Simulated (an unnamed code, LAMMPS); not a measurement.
# Structural relaxation of aqueous NH4+ and SO4 2-, 1.2 mol of salt per kg of water, from a frame at 300 K (159 atoms)

Wanted: the relaxed structure of aqueous NH4+ and SO4 2-, 1.2 mol of salt per kg of water, from a frame at 300 K (159 atoms) and its electronic structure.

Method: Kohn-Sham DFT, PBE+D3(BJ), PAW (set soft_2), plane waves, in the unnamed code.

Report form: the programs' logs are mostly left out.

## Step 1: Starting point

The cell holds 159 atoms: 2 N, 104 H, 52 O and 1 S. Its edges and angles: a = 11.519 Å, b = 11.519 Å, c = 11.519 Å, α = 90.0°, β = 90.0°, γ = 90.0°. 48 H2O, 2 NH4+, 1 SO4 2- placed at random, at 1.08 g/cm³; overlaps pushed apart, then 10 ps at 420 K with MMFF94 bonds, angles, torsions, charges and radii (Halgren, J. Comput. Chem. 17, 490 (1996)) in harmonic and 12-6 forms; SPC/E water (Berendsen, Grigera and Straatsma, J. Phys. Chem. 91, 6269 (1987)); charges of ions scaled by 0.85. Snapshot after 20 ps at 300 K and fixed volume.

What the set-up can't give: The network of contacts between molecules at the start is that of the classical potential that made the cell. The concentration wasn't checked against solubility and may exceed it. Sampling is at Γ alone, for a cell whose shortest periodic width is 12 Å.

## Step 2: The classical run that made the cell

A classical potential makes the cell.

This step: classical MD, MMFF94 bonds, angles, torsions, charges and radii (Halgren, J. Comput. Chem. 17, 490 (1996)) in harmonic and 12-6 forms; SPC/E water (Berendsen, Grigera and Straatsma, J. Phys. Chem. 91, 6269 (1987)); charges of ions scaled by 0.85 (LAMMPS 22 Jul 2025 - Update 4).

File in.lmp:

```
# aqueous NH4+ and SO4 2-, 1.2 mol of salt per kg of water
units real
atom_style full
boundary p p p
bond_style harmonic
angle_style harmonic
dihedral_style opls
improper_style harmonic
special_bonds lj 0 0 0.5 coul 0 0 0.75
read_data data.lmp
neigh_modify delay 0 every 1 check yes one 4000
comm_modify cutoff 12.0
timestep 0.5
thermo_style custom step time temp pe press density
thermo_modify norm yes
# push overlapping molecules apart
pair_style soft 2.6
pair_coeff * * 0.0
variable a equal ramp(1,60)
fix ad all adapt 1 pair soft a * * v_a
velocity all create 420 346666 mom yes dist gaussian
fix lim all nve/limit 0.03
fix lan all langevin 420 420 50 346667 zero yes
thermo 1000
run 3000 post no
unfix ad
pair_style lj/cut/coul/long 9.0
pair_modify mix arithmetic tail yes
pair_coeff 1 1 0.0721 3.3270   # N
pair_coeff 2 2 0.0100 1.2000   # H
pair_coeff 3 3 0.0763 3.0960   # O
pair_coeff 4 4 0.2681 3.4180   # S
pair_coeff 5 5 0.1553 3.1660   # O
pair_coeff 6 6 0.0000 1.0000   # H
# [... 19 lines left out ...]
compute msd all msd com yes
thermo 5000
fix md all nvt temp 300 300 100
run 20000 post no
print "== T300: mean square displacement over the hold $(c_msd[4]:%.2f) A^2"
unfix md
uncompute msd
write_dump all custom T300.dump id type xs ys zs modify sort id
```

Launch:

```console
$ lmp -in in.lmp -log none -nocite
```

The input also reads data.lmp (atoms, bonds and types; not printed here).

## Step 3: Single point at the start

The forces at the start show how far the geometry lies from a minimum of this functional.

File input.yaml:

```yaml
crystal:
  lattice:
    - [11.51907, 0.0, 0.0]
    - [0.0, 11.51907, 0.0]
    - [0.0, 0.0, 11.51907]
  atoms:
    - { symbol: "N", position: [0.7572, 0.17941, 0.53935] }
    - { symbol: H, position: [0.837, 0.1635, 0.4995] }
    - { symbol: H, position: [0.77936, 0.19389, 0.62372] }
    - { symbol: H, position: [0.7124, 0.10441, 0.53289] }
    - { symbol: H, position: [0.71293, 0.24847, 0.49923] }
    - { symbol: "N", position: [0.27489, 0.27697, 0.94552] }
    - { symbol: H, position: [0.28059, 0.35646, 0.90927] }
    - { symbol: H, position: [0.31902, 0.22108, 0.89361] }
    - { symbol: H, position: [0.18795, 0.25007, 0.95804] }
    - { symbol: H, position: [0.31338, 0.2775, 0.02782] }
    - { symbol: O, position: [0.53965, 0.00659, 0.81997] }
    - { symbol: S, position: [0.518, 0.97033, 0.93465] }
    - { symbol: O, position: [0.59574, 0.02975, 0.00737] }
    - { symbol: O, position: [0.53651, 0.84663, 0.94555] }
    - { symbol: O, position: [0.40228, 0.99862, 0.96617] }
    - { symbol: O, position: [0.76027, 0.83056, 0.00096] }
    - { symbol: H, position: [0.76572, 0.83418, 0.08752] }
    - { symbol: H, position: [0.67685, 0.83324, 0.97708] }
    - { symbol: O, position: [0.60998, 0.24364, 0.90484] }
    - { symbol: H, position: [0.60527, 0.17195, 0.95358] }
    - { symbol: H, position: [0.53842, 0.25026, 0.85614] }
    - { symbol: O, position: [0.66215, 0.48382, 0.97999] }
    - { symbol: H, position: [0.68094, 0.40131, 0.9606] }
    - { symbol: H, position: [0.59241, 0.50898, 0.93483] }
    - { symbol: O, position: [0.03698, 0.15258, 0.72886] }
    - { symbol: H, position: [0.97639, 0.11116, 0.77523] }
    - { symbol: H, position: [0.00659, 0.23009, 0.70423] }
    - { symbol: O, position: [0.88571, 0.13144, 0.15517] }
    - { symbol: H, position: [0.82475, 0.07826, 0.12368] }
    - { symbol: H, position: [0.94603, 0.14555, 0.09436] }
    - { symbol: O, position: [0.29659, 0.68358, 0.76047] }
    - { symbol: H, position: [0.24781, 0.74639, 0.79529] }
    [... 121 atom lines left out ...]
    - { symbol: O, position: [0.18295, 0.03217, 0.95174] }
    - { symbol: H, position: [0.26926, 0.02792, 0.96004] }
    - { symbol: H, position: [0.16137, 0.02206, 0.86826] }
    - { symbol: O, position: [0.3581, 0.93932, 0.32047] }
    - { symbol: H, position: [0.3474, 0.85334, 0.32581] }
    - { symbol: H, position: [0.30662, 0.97854, 0.37833] }
kpoints:
  mp_grid: { grid: [1, 1, 1] }
hamiltonian:
  xc: pbe
  dispersion: d3bj
scf:
  occupations: { method: fermi_dirac, width: 0.025 }
output:
  forces: true
  stress: true
  populations: intrinsic
  dos:
    method: { smearing: { sigma: 0.1 } }
    de: 0.1
    projected: { site_lists: { H: [H], "N": ["N"], O: [O], S: [S] } }
  eigenvalues: true
```

Launch:

```console
$ dft run input.yaml --threads 4 --pin off --max-ram 8192MiB --backend cpu --events-out ev --progress --plain --runs-dir out
```

It took 9.4 s on 4 threads of AMD EPYC 9R45, shared host; peak memory 2 GiB.

Read from the output:

```yaml
free_energy: -32852.8713 eV
free_energy_per_atom: -206.6218 eV/atom
scf_cycles: 9
pressure: -1.185 GPa
r_m_s_force_component: 0.6914 eV/Å
longest_force: 5.976 eV/Å
fermi_energy: 0.3043 eV
spacing_of_highest_filled_and_lowest_empty_level: 3.888 eV
```

The r.m.s. force component of 0.69 eV/Å and the pressure of -1.2 GPa set the starting point.

Neighbours are counted within 1.21 Å (H-O), 1.27 Å (H-N), 1.88 Å (O-S).

Length of the force by element and coordination:

```tsv
element	coordination	atoms	mean length of the force (eV/Å)	spread	least	most
H	all	104	0.938	0.287	0.141	1.58
N	all	2	1.44	0.0362	1.40	1.47
O	all	52	0.971	1.14	0.182	5.98
O	1	4	4.71	1.09	3.25	5.98
O	2	48	0.659	0.234	0.182	1.34
S	all	1	2.61	0	2.61	2.61
```

## Step 4: Cell and atoms relaxed

The cell is relaxed with the atoms, since the starting lattice needn't suit this functional.

input.yaml, the sections that differ from step 3:

```yaml
output:
  forces: true
relax:
  f_tol: 0.05
  max_steps: 200
  cell: {}
# crystal, kpoints, hamiltonian, scf: as in step 3
```

The job ended after 3.9 min (4 threads; peak memory 2 GiB; 14 min of CPU time).

Relaxation path (22 of 42):

```tsv
step	energy less that of the first step (eV)	largest force component (eV/Å)	pressure (GPa)	volume (Å³)
1	0.0000	5.2222	-1.19	1528.45
3	-6.8596	1.8375	-0.68	1513.26
5	-8.9773	0.9340	-0.55	1475.98
7	-9.7475	0.7146	-0.23	1463.72
9	-10.2350	0.7016	-0.17	1466.58
11	-10.5317	0.4697	-0.12	1467.58
13	-10.7656	0.1927	-0.03	1470.42
15	-10.7885	0.3522	-0.01	1471.48
17	-10.8397	0.1180	-0.01	1471.71
19	-10.8536	0.0718	0.01	1471.05
21	-10.8494	0.0173	0.00	1472.65
22*	-10.7506	0.0176	-0.12	1472.65
24	-10.8278	0.2325	-0.02	1462.43
26*	-10.7940	0.0300	-0.02	1460.95
28	-10.8197	0.0655	0.00	1457.46
30	-10.8256	0.0504	0.00	1456.45
32	-10.8360	0.1116	-0.03	1454.77
34	-10.8499	0.1982	0.06	1452.61
36	-10.8512	0.0668	-0.02	1452.79
38	-10.8575	0.0364	0.01	1451.78
40	-10.8291	0.0263	0.01	1450.07
42*	-10.8250	0.0292	-0.01	1449.61
```

Relaxation steps marked * repeat the geometry before them on a plane-wave basis chosen anew for their cell, so energy and pressure can jump there. Other such steps can lie between the rows shown. Relaxation step 35 was tried and not accepted.

```tsv
cell as run	before	after	change
a (Å)	11.519	10.907	-5.3 %
b (Å)	11.519	12.041	+4.5 %
c (Å)	11.519	11.060	-4.0 %
α (°)	90.00	91.76	+2.0 %
β (°)	90.00	89.19	-0.9 %
γ (°)	90.00	93.14	+3.5 %
volume (Å³/atom)	9.61	9.12	-5.2 %
```

The atoms that moved most (Å, as changes of fractional coordinates times the final cell):

```tsv
atom	dx	dy	dz	length
H137	0.786	1.149	-0.161	1.401
H9	0.282	0.238	-1.332	1.382
O37	-0.616	0.985	0.655	1.334
H111	-1.110	-0.607	-0.398	1.326
H156	-0.004	-0.657	-1.138	1.314
H38	-0.477	0.938	0.718	1.274
H26	1.237	0.201	0.221	1.273
O154	-0.386	-0.354	-1.152	1.265
```

The relaxation changed the energy by -68.1 meV/atom, and atoms moved by 0.64 Å r.m.s., 1.4 Å at most.

## Step 5: Local order after relaxation

Bonds before and after, by the cutoffs listed below:

```tsv
pair	bonds before	bonds after	mean before (Å)	mean after (Å)	spread before (Å)	spread after (Å)
H-O	96	96	1.000	0.994	0.000	0.008
H-N	8	8	1.031	1.043	0.019	0.004
O-S	4	4	1.419	1.499	0.016	0.009
```

Density 1.14 g/cm³, 9.117 Å³ an atom.

g(r), total and by pair (bins of 0.2 Å):

```tsv
r (Å)	total	H-H	H-O	H-N	H-S	O-O	O-N
0.90	3.50	0.00	8.20	0.00	0.00	0.00	0.00
1.10	1.34	0.00	2.33	20.85	0.00	0.00	0.00
1.30	0.00	0.00	0.00	0.00	0.00	0.00	0.00
1.50	0.77	1.56	0.05	0.00	0.00	0.00	0.00
1.70	1.36	0.93	2.25	0.00	0.00	0.00	0.00
1.90	0.50	0.00	1.17	0.00	0.00	0.00	0.00
2.10	0.65	1.46	0.05	0.00	0.00	0.00	0.00
2.30	0.67	1.56	0.00	0.00	0.00	0.00	0.00
2.50	0.54	1.07	0.07	0.00	0.00	0.49	0.00
2.70	0.76	0.47	0.14	0.00	3.74	4.30	0.72
2.90	0.78	0.50	0.91	0.31	2.06	1.15	4.58
3.10	1.08	0.75	1.66	0.29	1.12	0.22	1.14
3.30	1.34	1.06	1.89	2.31	0.00	0.35	0.52
3.50	1.11	1.06	1.24	2.73	0.00	0.70	0.45
3.70	1.19	1.24	1.04	2.46	1.64	1.21	1.64
3.90	1.14	1.25	1.00	0.74	1.45	1.35	0.72
4.10	1.11	1.20	1.03	0.99	0.68	1.14	1.65
4.30	0.93	0.99	0.89	0.15	1.80	0.96	0.30
4.50	1.01	1.03	0.92	0.82	0.56	1.25	1.62
4.70	0.97	0.91	0.96	1.00	0.77	1.25	1.23
4.90	1.01	0.99	1.02	0.46	1.14	1.11	1.16
5.10	0.96	0.93	1.00	0.85	1.29	0.92	1.08
5.30	0.94	0.90	1.05	1.19	1.58	0.68	0.58
```

Bonds by pair of elements; cutoffs follow the first minimum of g(r), held within bounds set by covalent radii, and pairs that aren't listed don't count as bonded:

```tsv
pair A-B	cutoff (Å)	bonds	mean length (Å)	spread (Å)	shortest (Å)	B about A	A about B
H-O	1.21	96	0.994	0.008	0.972	0.923	1.85
H-N	1.27	8	1.04	0.004	1.04	0.077	4
O-S	1.93	4	1.50	0.009	1.49	0.077	4
```

How many atoms have how many bonded neighbours:

```tsv
element	mean	1	2	4
H	1	104	0	0
N	4	0	0	2
O	1.92	4	48	0
S	4	0	0	1
```

Bond angles, per cent of each kind in bins of 5°:

```tsv
angle (°)	H-O-H	H-N-H
100–105	47.9	0.0
105–110	52.1	50.0
110–115	0.0	50.0
```

Bond angles (no mean is given where the spread exceeds 20°):

```tsv
angle	count	mean (°)	spread (°)
H-O-H	48	106	2.2
H-N-H	12	110	2.1
O-S-O	6	110	0.8
```

Hydrogen bonds between water molecules (O–O under 3.5 Å, H–O···O angle under 30°):

```tsv
hydrogen bonds to other water	molecules
0	0
1	0
2	4
3	17
4	24
5	3
```

Bond length by coordination (bonds to H left out):

```tsv
element	coordination	atoms	mean bond length (Å)
O	1	4	1.50
```

By these cutoffs all H atoms have 1, all N atoms have 4, 92 % of O atoms have 2 and all S atoms have 4 bonded neighbours. The H-O-H angle averages 106° with a spread of 2°. The 48 water molecules hold 3.54 hydrogen bonds each to other water on average, with a mean O–O distance of 2.74 Å.

## Step 6: Single point at the relaxed geometry

The electronic structure is read at the final geometry, in a run of its own.

File input.yaml:

```yaml
crystal:
  lattice:
    - [10.9022, -0.31324, 0.07533]
    - [-0.31324, 12.03613, -0.17642]
    - [0.07533, -0.17642, 11.05849]
  atoms:
    - { symbol: "N", position: [0.77955, 0.20224, 0.55969] }
    - { symbol: H, position: [0.85574, 0.2171, 0.50387] }
    - { symbol: H, position: [0.80469, 0.16784, 0.64007] }
    - { symbol: H, position: [0.72013, 0.14275, 0.51707] }
    - { symbol: H, position: [0.73801, 0.27713, 0.57518] }
    - { symbol: "N", position: [0.30164, 0.27781, 0.87702] }
    - { symbol: H, position: [0.32314, 0.36067, 0.90486] }
    - { symbol: H, position: [0.36534, 0.25009, 0.81297] }
    - { symbol: H, position: [0.21522, 0.26878, 0.83769] }
    - { symbol: H, position: [0.30514, 0.23112, 0.95476] }
    - { symbol: O, position: [0.55252, 0.00277, 0.79938] }
    - { symbol: S, position: [0.51537, 0.98228, 0.9292] }
    - { symbol: O, position: [0.59089, 0.05895, 0.00996] }
    - { symbol: O, position: [0.53649, 0.86317, 0.95658] }
    - { symbol: O, position: [0.38212, 0.00085, 0.94603] }
    - { symbol: O, position: [0.78199, 0.82444, 0.00013] }
    - { symbol: H, position: [0.76684, 0.81356, 0.08937] }
    - { symbol: H, position: [0.69947, 0.84125, 0.97245] }
    - { symbol: O, position: [0.64295, 0.27294, 0.89696] }
    - { symbol: H, position: [0.62844, 0.20372, 0.94201] }
    - { symbol: H, position: [0.59346, 0.26143, 0.82364] }
    - { symbol: O, position: [0.65707, 0.49486, 0.00623] }
    - { symbol: H, position: [0.64298, 0.41689, 0.97775] }
    - { symbol: H, position: [0.60261, 0.53831, 0.95789] }
    - { symbol: O, position: [0.08292, 0.20214, 0.75374] }
    - { symbol: H, position: [0.09031, 0.13109, 0.79475] }
    - { symbol: H, position: [0.00616, 0.23547, 0.78245] }
    - { symbol: O, position: [0.86124, 0.15419, 0.15549] }
    - { symbol: H, position: [0.87508, 0.09961, 0.08893] }
    - { symbol: H, position: [0.89937, 0.225, 0.12503] }
    - { symbol: O, position: [0.32147, 0.63429, 0.79206] }
    - { symbol: H, position: [0.28922, 0.69072, 0.84872] }
    [... 121 atom lines left out ...]
    - { symbol: O, position: [0.14733, 0.00031, 0.84734] }
    - { symbol: H, position: [0.22933, 0.99956, 0.8833] }
    - { symbol: H, position: [0.16013, 0.96595, 0.76448] }
    - { symbol: O, position: [0.33926, 0.93944, 0.31541] }
    - { symbol: H, position: [0.31186, 0.86924, 0.35468] }
    - { symbol: H, position: [0.34536, 0.00014, 0.37875] }
kpoints:
  mp_grid: { grid: [1, 1, 1] }
hamiltonian:
  xc: pbe
  dispersion: d3bj
scf:
  occupations: { method: fermi_dirac, width: 0.025 }
output:
  forces: true
  stress: true
  populations: true
  dos:
    method: { smearing: { sigma: 0.1 } }
    de: 0.1
    projected: { site_lists: { H: [H], "N": ["N"], O: [O], S: [S] } }
  eigenvalues: true
  write_density: true
  write_potential: true
  volumetric_format: npy
```

Elapsed: 8.9 s, on 4 threads; peak memory 1.9 GiB; 33 s of CPU time.

The program notes that the exchange-correlation potential is rough where the density is thin.

The run gave:

- free energy: -32863.6963 eV
- free energy per atom: -206.6899 eV/atom
- SCF cycles: 9
- pressure: -0.00582 GPa
- r.m.s. force component: 0.00401 eV/Å
- longest force: 0.03431 eV/Å
- Fermi energy: 0.5166 eV
- gap (highest filled to lowest empty level): 4.944 eV
- spilling of the projection: 0.01137

Löwdin charges by element and coordination (they lack the spilled electrons, 0.031 e an atom on average):

```tsv
element	coordination	atoms	mean charge (e)	spread	least	most
H	all	104	0.381	0.0135	0.331	0.408
N	all	2	-0.523	0.0153	-0.538	-0.508
O	all	52	-0.694	0.0276	-0.789	-0.667
O	1	4	-0.779	0.0089	-0.789	-0.765
O	2	48	-0.687	0.0128	-0.715	-0.667
S	all	1	2.44	0	2.44	2.44
```

States in the cell by windows of 1 eV, zero at the Fermi level; the larger projections on atomic orbitals stand beside the total:

```tsv
from (eV)	to (eV)	total	O p	H s	O s
-14	-12	0.0	0.0	0.0	0.0
-12	-11	0.4	0.2	0.0	0.1
-11	-10	1.6	0.7	0.2	0.5
-10	-9	40.2	26.0	11.6	0.2
-9	-8	67.7	41.4	19.2	0.3
-8	-7	6.1	3.9	0.4	0.8
-7	-6	27.3	20.7	3.1	3.0
-6	-5	40.1	32.4	2.9	3.9
-5	-4	38.0	33.7	1.1	2.2
-4	-3	77.9	76.2	0.4	0.1
-3	-2	24.7	24.4	0.1	0.0
-2	2	0.0	0.0	0.0	0.0
2	3	2.0	0.0	1.2	0.5
3	4	3.4	0.2	1.9	0.6
4	5	10.8	0.8	5.6	1.7
```

Between -25 and -14 eV lie 108 more states.

The levels nearest the highest filled one (over half full), pooled over k-points and spins:

```tsv
level less the highest filled one (eV)	occupation
-0.232	2
-0.202	2
-0.117	2
-0.101	2
-0.0643	2
0	2
4.94	0
6.29	0
6.45	0
6.61	0
6.64	0
6.74	0
```

(Part 1 of 2 ends here.)

[Logs are printed without paths, hosts, clocks, repeated set-up lines and the standing remarks that a program may print on its own settings, such as how far it seeks lower states.]

[Hosts, paths, dates, database ids (printed as entryN), source tags and the programs' standing remarks are cut or masked in the printed files.]

[The MMFF94 radii named for the starting cell were scaled by 0.96; in molecules described by MMFF94, hydrogen bound to N, O or S took a small fixed 12-6 site in their place.]
